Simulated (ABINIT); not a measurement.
Two runs on Ca2Pb (Fm-3m).

```
Ca Pb
1.0
     0.00000    3.80157    3.80157
     3.80157    0.00000    3.80157
     3.80157    3.80157    0.00000
Ca Pb
2 1
Cartesian
  5.7024 5.7024 5.7024
  1.9008 1.9008 1.9008
  0.0000 0.0000 0.0000
```

The cell and positions are those that the Materials Project relaxed with its own functionals (PBE, PBE+U or r2SCAN), kept fixed. Spin-orbit coupling is left out unless a run names it.

The first (ABINIT, G0W0 on LDA, norm-conserving files, 2×2×2 mesh, 62 bands, screening to 87.1 eV, Godby-Needs plasmon pole) moved the gap on the mesh from 0.67 eV to 1.14 eV.

**Question.** What gap does the second give (ABINIT, QSGW on LDA, norm-conserving files, 2×2×2 mesh, 62 bands, screening to 87.1 eV, Godby-Needs plasmon pole, carried to self-consistency)?

1.32 eV, that is +0.18 eV from the first. Updating levels and orbitals weakens the screening, and without vertex terms the gap overshoots.

The 2×2×2 mesh is coarse for this cell, which bears on the long-range parts of exchange and screening.

Where an edge is built on 6p states of lead, bismuth or thallium, scalar-relativistic gaps usually stand too wide, by a few tenths to over one eV.

Wall times in the study that this comes from, which may hold more runs than are used here (ABINIT, LDA, Ca2Pb, 3 atoms, cutoff 30 Ha), all on 4 MPI ranks of Arm Neoverse V2, shared host:

| run | k-mesh | bands | screening cutoff | frequencies | runs | wall time |
| --- | --- | --- | --- | --- | --- | --- |
| SCF | 6×6×6 | – | – | – | 1 | 27 s |
| states at fixed density | 2×2×2 | 68 | – | – | 1 | 11 s |
| screening | 2×2×2 | 62 | 3.2 Ha | plasmon pole | 1 | 4.8 s |
| G0W0 self-energy | 2×2×2 | 62 | 3.2 Ha | plasmon pole | 1 | 4.4 s |
| QSGW self-energy, one cycle | 2×2×2 | 62 | 3.2 Ha | plasmon pole | 4 | 9.3 s each |
| screening, one cycle | 2×2×2 | 62 | 3.2 Ha | plasmon pole | 5 | 3.1 to 4 s each |

Each time is that of one step. Some steps read the files of earlier runs, which need not all be listed here.

[Paths, hosts, dates, memory and timing lines, banners, echoed tables and standing remarks are left out of the program output.]

[Logs are printed without paths, hosts, clocks, repeated set-up lines and the standing remarks that a program may print on its own settings, such as how far it seeks lower states.]

[Runs of the session that timed out or met a known fault of the program may be left out.]

[Hosts, paths, dates, database ids (printed as entryN), source tags and the programs' standing remarks are cut or masked in the printed files.]

[G0W0 gaps are taken among the corrected bands and points alone; a level outside them can change the order at an edge.]

[Where the unnamed code stands beside ABINIT at settings called matched, ABINIT's density can come from a denser mesh and the files from another edition; pairs whose starting gaps differed by over 0.03 eV were left out, so agreement reads better than it is.]
